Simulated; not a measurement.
# ZnS (F-43m): F_i (void), q = 0, part 2 of 2

One charge state (0) of a interstitial in ZnS (F-43m), run in a cell of 54 host atoms with 1 F put in.

Plane-wave PAW DFT, r2SCAN; relaxation and single points of a defect supercell.

So far: Starting point; Relaxing the atoms, r2SCAN.

## 2. Relaxing the atoms, r2SCAN (continued)

Level of this step: plane-wave PAW DFT, r2SCAN; relaxation of all atoms of a defect supercell; PAW set soft_1.

Relaxation path:

```
step  energy less that of the first step (eV)  largest force component (eV/Å)
   1                                   0.0000                          1.5159
   2                                  -1.0059                          0.6064
   3                                  -1.3521                          0.1670
   4                                  -1.3666                          0.0363
   5                                  -1.3675                          0.0093
```

The atoms that moved most (Å, from the sites as typed, ahead of the random displacement, the mean shift of all atoms taken out):

| atom | dx | dy | dz | length |
| --- | --- | --- | --- | --- |
| Zn13 | -0.096 | -0.099 | 0.080 | 0.159 |
| Zn5 | -0.093 | 0.084 | -0.098 | 0.159 |
| Zn17 | 0.099 | 0.090 | 0.085 | 0.158 |
| Zn35 | 0.084 | -0.092 | -0.094 | 0.156 |
| S48 | 0.005 | 0.004 | -0.122 | 0.122 |
| S52 | 0.007 | -0.121 | 0.007 | 0.121 |
| S16 | -0.004 | 0.002 | 0.119 | 0.120 |
| S10 | -0.119 | 0.009 | 0.009 | 0.119 |

The largest force component ends at 0.0093 eV/Å, within the tolerance of 0.02 eV/Å. The energy fell by 1.37 eV, counted from the randomly displaced start.

Neighbours of F55 at the end:

```csv
atom,distance (Å)
Zn17,2.165
Zn13,2.178
Zn5,2.179
Zn35,2.184
S10,2.809
S52,2.809
S48,2.809
S54,2.815
S12,2.819
S16,2.823
```

## 3. Single point

Defect states can disperse in a cell of this size, so the energy is taken again at a 2×2×2 shifted mesh, on the relaxed structure. This run also reports how far each state near the gap is spread, and the spin density at the nuclei.

The sampling is now a 2×2×2 shifted mesh.

q0_M1.point/input.yaml reads:

```yaml
crystal:
  checkpoint: "../q0_M1.relax.run"
  host: checkpoint
basis:
  ecutwfc: 500
  xc_grid: 2
hamiltonian:
  xc: r2scan
  pseudopotentials: { kind: paw, paw: { folder: soft_1 } }
kpoints:
  mp_grid: { grid: [2, 2, 2], shift: [0.5, 0.5, 0.5] }
magnetization:
  spin_polarized: true
  initial_magnetization: 1
  spin_locking: { lock_magnetization: hard }
scf:
  occupations: { method: fermi_dirac, width: 0.01 }
  max_iter: 60
output:
  forces: true
  eigenvalues: true
  charged_corrections:
    epsilon: 6.09
    static_epsilon: 9.21
    defect_position: [0.083333, 0.75, 0.75]
  eigenstates: { localisation: true }
  populations: true
  efg: {}
  band_densities: [{ bands: [v1, v1] }, { bands: [c1, c1] }]
  write_density: true
  write_potential: true
  volumetric_format: npy
checkpoint:
  read: "../q0_M1.relax.run"
  write: "../q0_M1.point.run"
  compress: false
  write_wavefunctions: false
  write_every: 100000
```

Run with:

```
$ dft run input.yaml --threads 4 --pin off --max-ram 15073MiB --backend cpu --events-out ev --progress --plain --runs-dir out
```

Numbers of over 12 decimals in the logs are rounded to 6 here.

Log:

```text
[...]
crystal.checkpoint: the structure is that of <dir>, a `relax` run, at its step 5: its result, under r2scan at a charge of 0 e; 55 atoms read, 0 with a starting moment; crystal.structure_sha256 for this input is
[...]
Crystal: 55 atoms, lattice volume = 1057.178 Å³
Basis set: ecut = 500 eV, 26813 PW (Γ), exchange–correlation on 180×180×180 points (8 copies of the dense FFT grid, shifted against one another)
Bands: 302, of which v1, the nominal top of the filled ones, is band 247 counted from 1 (246 counted from 0)
Symmetry: 1 space group operations
[...]
k-points: 4 of 8 (time reversal used)
[...]
Stability of the state it starts from, as read at its close in the collinear treatment: not read, because the mixer in use, unlike msr1, does not test its closes by its own steps (another_mixer); its run was given moments
Starting moments: Σ|m| = 1 μB on 55 of 55 sites; this step starts from the density that it was given
[...]
SCF iter   1: F=—  HF=-115110.768263 eV  |F-HF|=—  |Δ(HF+E_count)|=         —  Δρ=1.56e-3 (↑1.03e-3 ↓1.56e-3)  dr2=6.89e-2  dr2_τ=7.05e-4  dr2_m=3.33e-3  M=1.000 μB ∫|m|=1.143 μB  β_m=1.20  ethr=1.34e-5  ⟨swp⟩=13.8  Hψ=23391  notcnv=0  defer=56
[...]
spin=Collinear: Kerker preconditioning applied to the charge; magnetization (m = ρ↑ − ρ↓) channel mixes plain (no charge-response kernel on spin).
SCF iter   2: F=—  HF=-115110.768381 eV  |F-HF|=—  |Δ(HF+E_count)|=   1.19e-4  Δρ=9.81e-4 (↑8.59e-4 ↓9.81e-4)  dr2=4.19e-2  dr2_τ=5.36e-5  dr2_m=1.27e-4  M=1.000 μB ∫|m|=1.144 μB  β_m=1.20  ethr=1.34e-5  ⟨swp⟩=3.1  Hψ=4036  notcnv=0  defer=306  κ⁻¹=1.0e0(r=1)
[...]
SCF iter  12: F=-115110.761623 eV  HF=-115110.761623 eV  |F-HF|=4.16e-9  |Δ(HF+E_count)|=   7.60e-9  Δρ=8.27e-7 (↑7.30e-7 ↓8.27e-7)  dr2=1.92e-8  dr2_τ=3.74e-10  dr2_m=3.28e-10  M=1.000 μB ∫|m|=1.139 μB  ethr=9.16e-12  ⟨swp⟩=8.0  Hψ=14279  notcnv=0
SCF 1 converged in 12 iterations: F = -115110.761623 eV  dr2 = 1.92e-8
[...]
this state was not tested for a lower state beside it, because the mixer in use, unlike msr1, does not test its closes by its own steps (another_mixer; see scf.mixing.algorithm and scf.lower_state_search)
SCF converged after 12 iterations
Magnetization: 1.0000 μB (247.0000 up, 246.0000 down)
Absolute magnetization: 1.1450 μB (∫|ρ↑−ρ↓|, with the PAW one-centre terms)
[...]
Per-site moments (μB) at R_I (Å): [(0.00411065, 0.942184), (0.022224, 0.957944), (0.00443365, 0.944488), [... 52 left out ...]
Free energy (F): -115110.761623 eV
[...]
Internal energy: -115110.756923 eV  (E = F + TS)
E sigma→0 (E₀):  -115110.759273 eV
Entropy (-TS):   -0.004700 eV (-0.085 meV/atom)
Fermi energy:    5.504827 (↑ 7.195870, ↓ 5.441858) eV
[...]
--- Forces (eV/Å), atoms counted from 1 ---
  atom   1  Zn    -0.00792490     0.02400523     0.04105509
  atom   2  S      0.00800489    -0.02509394    -0.03724871
  [... 2 atoms left out ...]
  atom   5  Zn    -0.02790223     0.03766179     0.03133186
  [... 4 atoms left out ...]
  atom  10  S      0.01058807    -0.03311716    -0.05234689
  [... 1 atom left out ...]
  atom  12  S      0.02233906    -0.02047511    -0.04441839
  atom  13  Zn    -0.01554191     0.01762620     0.07139742
  [... 2 atoms left out ...]
  atom  16  S      0.01256535    -0.02281029    -0.05176105
  atom  17  Zn    -0.02251504     0.03400724     0.07329095
  [... 17 atoms left out ...]
  atom  35  Zn     0.01332513    -0.01249528     0.01409788
  [... 12 atoms left out ...]
  atom  48  S      0.00785017    -0.01599555    -0.03375571
  [... 5 atoms left out ...]
  atom  54  S      0.01049313    -0.00470355    -0.03807438
  atom  55  F      0.02508879     0.02736236     0.03160322
  max |Σ_I F_I| component: 1.19e-3 eV/Å
--- PAW observables at the nuclei: V_zz in 10²¹ V/m², potentials from the cell's mean, atoms counted from 1 ---
  [... 8 lines on atoms farther from the defect left out ...]
  atom   5  Zn V_zz =    -0.970315   η = 0.9038   by run symmetry: allowed
            electrostatic potential = -3942.754127 V   contact ρ = 169873.396414 e/Å³   contact ρ_s (e/Å³): all electrons -0.180211, valence -0.175636
  [... 8 lines on atoms farther from the defect left out ...]
  atom  10  S  V_zz =    +2.191982   η = 0.7687   by run symmetry: allowed
[...]
atom  12  S  V_zz =    -2.090546   η = 0.4276   by run symmetry: allowed
[...]
atom  13  Zn V_zz =    -0.965208   η = 0.5580   by run symmetry: allowed
[...]
atom  16  S  V_zz =    -2.118937   η = 0.3994   by run symmetry: allowed
[...]
atom  17  Zn V_zz =    +0.435909   η = 0.5128   by run symmetry: allowed
[...]
atom  35  Zn V_zz =    +1.118640   η = 0.7567   by run symmetry: allowed
[...]
atom  48  S  V_zz =    +2.186178   η = 0.7946   by run symmetry: allowed
[...]
atom  54  S  V_zz =    -2.038843   η = 0.4693   by run symmetry: allowed
[...]
atom  55  F  V_zz =    +0.156620   η = 0.8429   by run symmetry: allowed
[...]
--- Band table (eV; the first three rows and the last of 8) ---
[...]
[... further k-points left out ...]
--- Löwdin populations: 55 sites ---
  site symbol       q [e]    m [muB]
     0     Zn     10.6691     0.0008
     1      S      7.1178     0.0340
  [... 2 atoms left out ...]
     4     Zn     10.6474     0.0009
  [... 4 atoms left out ...]
     9      S      7.1128     0.0433
  [... 1 atom left out ...]
    11      S      7.1100     0.0469
    12     Zn     10.6474     0.0010
  [... 2 atoms left out ...]
    15      S      7.1097     0.0477
    16     Zn     10.6460     0.0010
  [... 17 atoms left out ...]
    34     Zn     10.6477     0.0009
  [... 12 atoms left out ...]
    47      S      7.1137     0.0410
  [... 5 atoms left out ...]
    53      S      7.1106     0.0457
    54      F      7.7822     0.0012
  spilling = 0.010343 (of n_electrons = 493.000000)
--- Band densities, each state counted as filled ---
  window                                       electrons  max residual (eV)  cut levels
  bands: [v1, v1]                    1.000000 + 1.000000             3.9e-5           0
  bands: [c1, c1]                    1.000000 + 1.000000             1.6e-4           0
```

Elapsed: 9.2 min, on 4 threads of Arm Neoverse V1, shared host; peak memory 8.2 GiB; 35 min of CPU time.

Reading the cycles: dr2 is the Hartree energy of the density residual (eV), the measure of convergence; HF is the Harris–Foulkes estimate of the energy, which meets the free energy F at convergence.

Under r2SCAN at a 2×2×2 shifted mesh the largest force component on this structure is 0.07 eV/Å.

From eigenstates.tsv, first k-point; energies on the run's zero. The participation number counts the atoms that a state is spread over, of 55; bands count from 0.

```csv
spin,band,energy (eV),occupation,participation,largest share on,share
down,239,4.984,1.00,32.8,S12,0.06
down,240,5.098,1.00,30.6,S16,0.07
down,241,5.102,1.00,29.9,S54,0.07
down,242,5.118,1.00,42.6,S46,0.05
down,243,5.242,1.00,29.5,S44,0.10
down,244,5.252,1.00,30.5,S28,0.09
down,245,5.610,0.00,40.6,S54,0.04
down,246,5.620,0.00,40.2,S10,0.04
down,247,8.833,0.00,52.3,Zn27,0.03
down,248,9.549,0.00,48.3,Zn43,0.03
down,249,9.721,0.00,44.9,Zn9,0.04
up,241,5.058,1.00,30.4,S54,0.07
up,242,5.102,1.00,43.1,S46,0.05
up,243,5.191,1.00,30.1,S44,0.09
up,244,5.197,1.00,31.2,S28,0.09
up,245,5.557,1.00,41.1,S48,0.04
up,246,5.565,1.00,40.7,S10,0.04
up,247,8.823,0.00,52.3,Zn27,0.03
up,248,9.549,0.00,48.2,Zn43,0.03
up,249,9.719,0.00,44.8,Zn9,0.04
up,250,9.871,0.00,43.3,Zn27,0.04
up,251,9.875,0.00,43.0,Zn43,0.04
```

Löwdin populations of the atoms near the centre, and their excess over far atoms of the same element, which can also hold differences between inequivalent host sites (the log counts sites from 0):

| atom | distance from the centre (Å) | electrons | excess |
| --- | --- | --- | --- |
| F55 | 0.02 | 7.782 | - |
| Zn35 | 2.17 | 10.648 | -0.028 |
| Zn13 | 2.17 | 10.647 | -0.028 |
| Zn5 | 2.18 | 10.647 | -0.028 |
| Zn17 | 2.18 | 10.646 | -0.029 |
| S12 | 2.80 | 7.110 | -0.009 |
| S10 | 2.81 | 7.113 | -0.006 |
| S54 | 2.81 | 7.111 | -0.008 |

The atoms' spheres hold 0.76 of the 1 μB, none over 0.04 μB.

Contact couplings A = (2/3) μ0 ge μB gN μN ρs / (2S h), for each element's most abundant magnetic isotope:

```csv
atom,isotope,distance from the centre (Å),contact spin density (e/Å³),A (MHz)
Zn35,67Zn,2.17,-0.183,-7.6
Zn5,67Zn,2.18,-0.180,-7.5
Zn13,67Zn,2.17,-0.178,-7.4
Zn47,67Zn,5.88,-0.178,-7.4
Zn51,67Zn,5.88,-0.175,-7.3
Zn9,67Zn,5.88,-0.171,-7.1
Zn17,67Zn,2.18,-0.166,-6.9
Zn53,67Zn,5.88,-0.157,-6.5
Zn11,67Zn,5.88,-0.154,-6.4
Zn15,67Zn,5.88,-0.152,-6.3
```

Spin density in the ac plane at fractional y = 0.750, through the centre, with atoms of F within 0.45 Å of it.

Values in units of 1e-4 e/Å³, 13 rows by 16 columns, each cell a mean:
```
-2.9 -2.1  0.1 -0.9 -1.6 -2.0 -2.2 -0.3 -0.5 -1.0 -2.0 -2.9 -1.0 -0.4 -0.6 -0.9
 1.0 -0.7  1.1  1.6 -0.7 -1.1 -1.4  0.5  2.1 -0.1 -1.0 -1.6 -0.7  1.8  0.3 -0.1
 4.3  3.7 -0.1  0.5 -0.1 -0.7 -0.7 -0.4  0.5  0.2 -0.5 -0.7 -0.7  0.0  0.3  0.1
 0.1  7.9  3.3  0.4 -2.7 -2.6 -1.2 -0.7 -1.2 -1.9 -2.4 -1.3 -0.7 -1.1 -0.5 -1.4
-1.8 -0.4  0.6  0.5 -1.0 -3.5 -3.1 -0.5 -1.0 -1.3 -2.8 -3.2 -1.0 -0.4 -0.1 -0.5
-0.2 -1.4  1.1  0.3 -0.9 -1.0 -2.8  1.1  2.8 -1.0 -1.9 -2.7 -0.8  3.1  0.4 -0.7
-0.9 -1.2  0.5  1.8  0.0 -1.0 -1.3  0.0  3.3  1.4 -0.7 -1.2 -0.8  2.4  2.9  0.1
-1.1 -0.7 -0.8 -1.4 -1.9 -1.4 -0.8 -0.8 -1.4 -2.2 -2.1 -1.1 -0.7 -1.2 -1.9 -2.1
-2.8 -1.2 -0.6 -1.1 -2.1 -3.1 -1.7 -0.5 -1.2 -1.8 -3.6 -2.9 -1.0 -1.0 -1.8 -2.9
-1.8 -1.7  0.6 -0.4 -1.3 -1.3 -2.2  0.1  0.3 -1.5 -1.9 -2.8 -1.1  1.2 -1.1 -1.6
-1.0 -1.0  1.2  2.1 -0.2 -0.8 -1.2 -0.1  2.2  0.6 -0.9 -1.4 -0.7  3.6  3.0 -0.5
-0.9 -0.6 -0.5 -0.3 -0.8 -0.8 -0.6 -0.7 -0.7 -0.8 -0.8 -0.7 -0.7 -0.6 -0.5 -1.0
-2.9 -1.2 -0.8 -1.1 -2.0 -2.5 -1.2 -0.7 -0.8 -1.3 -2.9 -1.8 -0.8 -1.1 -1.4 -3.4
```
Columns run along a (11.4 Å), rows up along c (11.4 Å). Atoms in or near the plane, at fractional coordinates: F at (0.08, 0.75).

Valence density in the ac plane at fractional y = 0.750, through the centre, with atoms of F within 0.45 Å of it. It is the smooth field of the valence electrons, not physical close to the nuclei.

Values in units of 1e0 e/Å³, 13 rows by 16 columns, each cell a mean:
```
0.5 0.1 0.0 0.1 0.4 0.5 0.2 0.1 0.1 0.3 0.6 0.2 0.1 0.1 0.2 0.7
0.3 0.1 0.1 0.1 0.1 0.1 0.1 0.1 0.1 0.1 0.1 0.1 0.1 0.1 0.1 0.2
1.8 3.5 0.3 0.1 0.1 0.0 0.0 0.0 0.1 0.1 0.0 0.0 0.0 0.0 0.1 0.1
1.2 6.6 1.8 0.2 0.3 0.1 0.0 0.0 0.1 0.2 0.1 0.0 0.0 0.0 0.2 0.3
0.5 0.3 0.3 0.2 0.7 0.5 0.1 0.0 0.1 0.3 0.6 0.2 0.1 0.1 0.2 0.7
0.2 0.1 0.1 0.1 0.2 0.3 0.1 0.1 0.1 0.1 0.3 0.2 0.1 0.1 0.1 0.2
0.0 0.0 0.0 0.1 0.1 0.0 0.0 0.0 0.1 0.1 0.0 0.0 0.0 0.1 0.1 0.1
0.0 0.0 0.0 0.1 0.1 0.1 0.0 0.0 0.1 0.1 0.1 0.0 0.0 0.1 0.1 0.1
0.2 0.0 0.0 0.1 0.5 0.4 0.1 0.0 0.1 0.3 0.5 0.1 0.0 0.1 0.2 0.5
0.3 0.1 0.1 0.1 0.3 0.4 0.2 0.1 0.1 0.2 0.4 0.2 0.1 0.1 0.1 0.3
0.1 0.1 0.1 0.1 0.1 0.1 0.1 0.1 0.1 0.1 0.1 0.1 0.1 0.1 0.1 0.1
0.0 0.0 0.0 0.1 0.1 0.0 0.0 0.0 0.1 0.1 0.1 0.0 0.0 0.0 0.1 0.1
0.1 0.0 0.0 0.1 0.4 0.2 0.0 0.0 0.1 0.3 0.3 0.1 0.0 0.1 0.2 0.3
```
Columns run along a (11.4 Å), rows up along c (11.4 Å). Atoms in or near the plane, at fractional coordinates: F at (0.08, 0.75).

Electrostatic potential energy in the ac plane at fractional y = 0.750, through the centre, with atoms of F within 0.45 Å of it. With pseudopotentials it is smooth inside the atoms' cores, unlike the true potential.

Values in eV, 13 rows by 16 columns, each cell a mean:
```
 -6   8  10   9  -2  -8   6  10   9   2  -9   4  10  10   5 -11
  3   8  10  10   9   7   8  10  10   9   7   7  10  10  10   7
 -2  -5   9  10  10  10  10  10  10  10  10  10  10  10  10  10
  1 -12  -2   6   2   8  10  10   9   6   7  10  10  10   5   1
 -6   8  10   5 -11  -5   8  10   9   0 -10   5  10  10   5 -11
  3   8  10  10   6   3   8  10  10   8   3   5   9  10  10   6
 10  10  10  10  10  10  10  10  10  10  10   9  10  10  10  10
 10  10  10   9   8   9  10  10   9   8   9  10  10   9   8   8
  4  10  10   7  -5  -1   9  10   9   0  -6   6  10   9   3  -7
  1   8  10   9   2  -4   6  10  10   6  -3   3   9  10   8  -1
  9   9  10  10  10   8   9  10  10  10   9   9  10  10  10  10
 10  10  10   9   9  10  10  10  10   9  10  10  10  10  10  10
  7  10  10   7  -1   4   9  10   8   1   1   9  10  10   5   1
```
Columns run along a (11.4 Å; values clipped at the 3rd and 97th percentile), rows up along c (11.4 Å). Atoms in or near the plane, at fractional coordinates: F at (0.08, 0.75).

From the caveats of place-levels on the r2SCAN run of this state at a 2×2×2 shifted mesh, each cut to its opening words:

- charge 0 (1 μB): its alignment with the host at atomic sites is doubtful: the mean over the far sites moves by +0.0511 eV from their farther parts to their nearer, more than [...]
- charge 0 (1 μB): its moments are held at its close (magnetization.spin_locking), by a field of 0.061 eV a Bohr magneton, and its energy and levels are of the state that this [...]
- charge 0 (1 μB): flagged: stability check not made

## 4. Results

```
charge                                                                 : 0
total moment                                                           : 1.00 μB, locked in the input
energy gained in the first finished relaxation of this state as set up : 1.37 eV, from the start as set up
largest displacement from the places given at the start                : 0.16 Å
neighbours of F55                                                      : Zn 2.16, Zn 2.18, Zn 2.18, Zn 2.18, S 2.81, S 2.81, S 2.81, S 2.82, S 2.82, S 2.82 Å
states at the filling edge                                             : filled in part
```

What this shows: At charge 0 the cell relaxes by 1.37 eV from its start (a figure that depends in part on that start) in its first finished relaxation; after the last one (r2SCAN) atoms stand up to 0.16 Å from the places given at the start. place-levels (r2SCAN) holds charge 0 at 1 μB, and puts (0/−1) at 0.07 eV above the valence top, with a gap of 2.70 eV. The energy fell by 1.367 eV from the randomly displaced start; against the sites as typed, Zn13 ends farthest off, by 0.16 Å, once the mean shift is taken out. Under r2SCAN at a 2×2×2 shifted mesh, some levels at the filling edge are filled in part, under a smearing of 0.01 eV. Under r2SCAN the spin or a carrier reads as spread out; as far as it is, those hyperfine couplings shrink as the cell grows and aren't those of a centre alone. What this leaves open: r2SCAN makes the gap too small and tends to spread out bound carriers.

[Logs are printed without paths, hosts, clocks, repeated set-up lines and the standing remarks that a program may print on its own settings, such as how far it seeks lower states.]

[Hosts, paths, dates, database ids (printed as entryN), source tags and the programs' standing remarks are cut or masked in the printed files.]

[A defect's name tells the site on which it was built; relaxed atoms can leave that site.]

[For some hosts the program warned that the k-mesh of the response run may be too coarse for force constants and the static dielectric constant; such warnings are not shown here.]
